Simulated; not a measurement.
# Starting-point dependence of the GW gap of NaNbO3 (Lueshite), part 2 of 2

One-shot GW is not self-consistent; how far does the start matter for NaNbO3 (Lueshite)?

G0W0 on several functionals, plane waves, PAW. Known limits of the many-body steps: not at the basis limit; no spin-orbit coupling.

So far. Step 2 (G0W0 on LDA): The gap on the mesh goes from 2.72 eV to 4.29 eV, a correction of +1.57 eV. Between the two edge states, bare exchange in place of the xc potential would open the gap by 10.74 eV, and correlation takes back 9.17 eV.

In doubt: masses and optical values from hybrid runs of this build are listed as unsure (steps 3, 4), which bears on the screening that GW takes from such a start.

### 3. G0W0 on HSE06

One-shot GW remembers its start. Another functional's orbitals and levels show by how much.

This step: G0W0 on HSE06, plane waves, PAW.

The input, input.yaml:

```yaml
crystal:
  lattice:
    - [2.7428292764, 1.5835732211, 4.576709489]
    - [-2.7428292764, 1.5835732211, 4.576709489]
    - [0.0, -3.1671464421, 4.576709489]
  atoms:
    - { symbol: Na, position: [0.0019519153, 0.0019519153, 0.0019519153] }
    - { symbol: Na, position: [0.5019519153, 0.5019519153, 0.5019519153] }
    - { symbol: Nb, position: [0.7394924672, 0.7394924672, 0.7394924672] }
    - { symbol: Nb, position: [0.2394924672, 0.2394924672, 0.2394924672] }
    - { symbol: O, position: [0.9705623908, 0.4124732411, 0.5405199856] }
    - { symbol: O, position: [0.4124732411, 0.5405199856, 0.9705623908] }
    - { symbol: O, position: [0.5405199856, 0.9705623908, 0.4124732411] }
    - { symbol: O, position: [0.9124732411, 0.4705623908, 0.0405199856] }
    - { symbol: O, position: [0.0405199856, 0.9124732411, 0.4705623908] }
    - { symbol: O, position: [0.4705623908, 0.0405199856, 0.9124732411] }
kpoints:
  mp_grid: { grid: [4, 4, 4] }
hamiltonian:
  xc: hse06
scf:
  occupations: { method: fixed }
gw:
  n_empty_bands: 654
  ecut_chi: 180.0
  qp_bands: [v3, c3]
  qp_kpoints: band_edges
  screening: { model: contour_deformation }
```

Run with:

```
> dft run input.yaml --threads 3 --pin off --max-ram 92160MiB --backend cuda --events-out ev --progress --plain --runs-dir out --devices 1 --max-vram 13GiB  # rebuilt from the run's record
```

Numbers of over 12 decimals in the logs are rounded to 6 here.

Log:

```text
GPUs: using 1 of 1 available (devices: 1).
[...]
davidson cushion auto → on  (no smearing: the cushion is to keep the highest requested band from converging to the state above it; pin scf.eigensolver.cushion to override)
[...]
GPU FFT provider: cuFFT
GPU libraries: cuBLAS 13.8.2, cuFFT 12.4.0, cuSOLVER 12.3.4
Crystal: 10 atoms, lattice volume = 119.273 Å³
Basis set: ecut = 420 eV, 2331 PW (Γ)
Bands: 50, of which v1, the nominal top of the filled ones, is band 40 counted from 1 (39 counted from 0)
Symmetry: 6 space group operations
[...]
k-points: 13 of 64 (time reversal used)
[...]
GPU buffer pool allocated for 64000 grid points (all kernels)
[...]
SCF iter   1: F=—  HF=-15492.203678 eV  |F-HF|=—  |Δ(HF+E_count)|=         —  Δρ=1.78e-3  dr2=1.35e-3  ethr=1.77e-3  ⟨swp⟩=6.4  Hψ=2923  notcnv=0
[...]
SCF iter   2: F=-15492.207581 eV  HF=-15492.207282 eV  |F-HF|=2.99e-4  |Δ(HF+E_count)|=   3.60e-3  Δρ=7.91e-4  dr2=3.41e-4  ethr=1.69e-6  ⟨swp⟩=5.2  Hψ=2582  notcnv=0
SCF 1 stopped early in 2 iterations: F = -15492.207581 eV  dr2 = 3.41e-4
[...]
GPU FFT provider: cuFFT
GPU libraries: cuBLAS 13.8.2, cuFFT 12.4.0, cuSOLVER 12.3.4
[...]
GPU buffer pool allocated for 64000 grid points (all kernels)
[...]
k-point 12: bands = [... 36 lower, 5.5883, 5.5883, 5.7642, 5.7642, 12.0024, 12.0024, 12.2741, 12.2741, ... 1 higher]
  guard bands above this table: 5 of the run's 50 bands. The solve was not asked for them (output.publish_guard_bands: true or output.eigenvalues: true publishes all)
[...]
valence top: of the k-points left out ik 12 came nearest to being solved in a further pass, in band 39 (counted from 1, as in the quasiparticle table): it holds the edge there only if its correction is more favourable than any solved in that band by at least 0.520 eV; those differ by 0.048 eV
    conduction bottom: of the k-points left out ik 12 came nearest to being solved in a further pass, in band 42 (counted from 1, as in the quasiparticle table): it holds the edge there only if its correction is more favourable than any solved in that band by at least 1.568 eV; those differ by 0.060 eV
[...]
0    38      6.1655   -25.9562     4.0530   -21.8951  0.7628     6.1574     6.1574  root
     0    39      6.2842   -25.8618     4.0099   -21.8489  0.7624     6.2812     6.2812  root
     0    40      6.2842   -25.8618     4.0099   -21.8489  0.7624     6.2812     6.2812  root
     0    41     10.4346   -12.9611    -4.6241   -18.1376  0.8080    10.9897    10.9870  root
     0    42     10.4346   -12.9611    -4.6241   -18.1376  0.8080    10.9897    10.9870  root
     0    43     10.8046   -13.2773    -4.6171   -18.4464  0.8033    11.3595    11.3566  root
     1    38      6.0235   -25.7892     4.0317   -21.7415  0.7619     6.0075     6.0075  root
     1    39      6.1290   -25.7545     4.0210   -21.7201  0.7617     6.1156     6.1156  root
[...]
11    40      5.8430   -25.5168     4.0406   -21.4437  0.7604     5.8106     5.8106  root
    11    41     11.4337   -13.8053    -4.7614   -19.1537  0.7957    12.0243    12.0207  root
    11    42     11.4337   -13.8053    -4.7614   -19.1537  0.7957    12.0243    12.0207  root
    11    43     12.4702   -14.3989    -5.0078   -20.0192  0.7814    13.0874    13.0827  root
[key lines of the parts left out:]
Free energy (F): -15495.495956 eV
Fermi energy:    6.284220 eV
```

Run time: 2.9 min. Hardware: 1 × NVIDIA H100 80GB HBM3 (shared by 6 runs) with 3 threads of AMD EPYC 7R13 (Zen 3), shared host; peak memory 2.8 GiB; 3.8 min of CPU time.

This step gave:

- bands summed: 694
- RPA ε∞ on this mesh (eigenvalues): 3.793, 3.994, 3.994
- plane waves in the screening matrix: 647
- q-points in the mesh: 64
- G0W0 gap on the mesh: 4.706 eV
- k of the valence top: 0, 0, 0
- k of the conduction bottom: 0, 0, 0
- starting gap on the mesh: 4.150 eV
- Z at the valence top: 0.7624
- Z at the conduction bottom: 0.8080
- least direct G0W0 gap on the computed points: 4.706 eV

Against the run with 4×4×4 mesh, 654 empty bands, screening to 180 eV on LDA, the gap moves by +0.41 eV, while the start moved by +1.43 eV.

### 4. G0W0 on PBE0

This step: G0W0 on PBE0, plane waves, PAW.

Changes to input.yaml since step 3:

```diff
@@ -19,3 +19,3 @@
 hamiltonian:
-  xc: hse06
+  xc: pbe0
 scf:
```

Log:

```text
GPUs: using 1 of 1 available (devices: 1).
[...]
GPU FFT provider: cuFFT
GPU libraries: cuBLAS 13.8.2, cuFFT 12.4.0, cuSOLVER 12.3.4
Crystal: 10 atoms, lattice volume = 119.273 Å³
Basis set: ecut = 420 eV, 2331 PW (Γ)
Bands: 50, of which v1, the nominal top of the filled ones, is band 40 counted from 1 (39 counted from 0)
Symmetry: 6 space group operations
[...]
k-points: 13 of 64 (time reversal used)
[...]
1    38      5.6259   -25.7977     3.8826   -22.1515  0.7759     5.8617     5.8623  root
     1    39      5.7323   -25.7591     3.8719   -22.1264  0.7757     5.9708     5.9714  root
[...]
11    40      5.4442   -25.5227     3.8885   -21.8525  0.7747     5.6620     5.6625  root
    11    41     11.8070   -13.7758    -4.6387   -18.7407  0.8083    12.1341    12.1332  root
    11    42     11.8070   -13.7758    -4.6387   -18.7407  0.8083    12.1341    12.1332  root
    11    43     12.8569   -14.3790    -4.8627   -19.5983  0.7955    13.2148    13.2136  root
[key lines of the parts left out:]
Free energy (F): -15495.647365 eV
Fermi energy:    5.886399 eV
```

Elapsed: 2.4 min, on 1 × NVIDIA H100 80GB HBM3 (shared by 6 runs) with 3 threads; peak memory 2.8 GiB; 3.4 min of CPU time.

This step gave:

| Item | Value |
| --- | --- |
| bands summed | 694 |
| RPA ε∞ on this mesh (eigenvalues) | 3.559, 3.742, 3.742 |
| plane waves in the screening matrix | 647 |
| G0W0 gap on the mesh | 4.947 eV |
| k of the valence top | 0, 0, 0 |
| k of the conduction bottom | 0, 0, 0 |
| starting gap on the mesh | 4.906 eV |
| least direct G0W0 gap on the computed points | 4.947 eV |

Against the run with 4×4×4 mesh, 654 empty bands, screening to 180 eV on HSE06, the gap moves by +0.24 eV, while the start moved by +0.76 eV.

### 5. The starts together

All on the 4×4×4 mesh with 654 empty bands and screening to 180 eV. Times are wall times on 1 × NVIDIA H100 80GB HBM3 (shared by 6 runs) with 3 threads of AMD EPYC 7R13 (Zen 3), shared host, good to a factor of about two.

| start | starting gap (eV) | shift (eV) | G0W0 gap (eV) | RPA ε∞ (harmonic mean) | Z (valence, conduction) | time |
| --- | --- | --- | --- | --- | --- | --- |
| LDA | 2.72 | +1.57 | 4.29 | 5.21 | 0.72, 0.77 | 63 s |
| HSE06 | 4.15 | +0.56 | 4.71 | 3.92 | 0.76, 0.81 | 2.9 min |
| PBE0 | 4.91 | +0.04 | 4.95 | 3.68 | 0.78, 0.82 | 2.4 min |

How the two edges are built up, in eV (the quasiparticle level is the starting level plus Σx plus Σc less Vxc):

| run | edge | start | Σx | Σc | Vxc | Z | QP |
| --- | --- | --- | --- | --- | --- | --- | --- |
| LDA | valence top | 7.00 | -25.71 | 4.38 | -20.84 | 0.72 | 6.50 |
| LDA | conduction bottom | 9.72 | -13.52 | -4.79 | -19.39 | 0.77 | 10.80 |
| HSE06 | valence top | 6.28 | -25.86 | 4.01 | -21.85 | 0.76 | 6.28 |
| HSE06 | conduction bottom | 10.43 | -12.96 | -4.62 | -18.14 | 0.81 | 10.99 |
| PBE0 | valence top | 5.89 | -25.87 | 3.86 | -22.26 | 0.78 | 6.14 |
| PBE0 | conduction bottom | 10.79 | -12.93 | -4.51 | -17.74 | 0.82 | 11.09 |

For a hybrid start, Vxc holds its share of exact exchange.

### 6. Summary of results

```yaml
g0w0_lda: 4.29 eV (start 2.72 eV)
g0w0_hse06: 4.71 eV (start 4.15 eV)
g0w0_pbe0: 4.95 eV (start 4.91 eV)
known_limits: not at the basis limit; no spin-orbit coupling
```

The starting gaps span 2.18 eV and the G0W0 gaps 0.65 eV. Between LDA and PBE0, 0.65 eV of the 2.18 eV survives, 30 %. PBE0 screens less than LDA (ε∞ 3.68 against 5.21). Of the 0.65 eV by which its G0W0 gap is higher, the correlation part gives +0.79 eV, and exchange with the one-particle terms, which follow the orbitals, −0.14 eV. The smallest correction, +0.04 eV, is on PBE0, the start nearest to reproducing itself. Bands and cutoff are finite, so the gap is not at the basis limit. The miss can reach some tenths of an eV and take either sign; the mesh is an error of its own. The many-body steps are scalar-relativistic: spin-orbit coupling is not in them.

[Paths, hosts, dates, memory and timing lines, banners, echoed tables and standing remarks are left out of the program output.]

[Logs are printed without paths, hosts, clocks, repeated set-up lines and the standing remarks that a program may print on its own settings, such as how far it seeks lower states.]

[Runs of the session that timed out or met a known fault of the program may be left out.]

[Cells called generated may have been cut or substituted from an entry of the Crystallography Open Database or the Materials Project.]

[Hosts, paths, dates, database ids (printed as entryN), source tags and the programs' standing remarks are cut or masked in the printed files.]
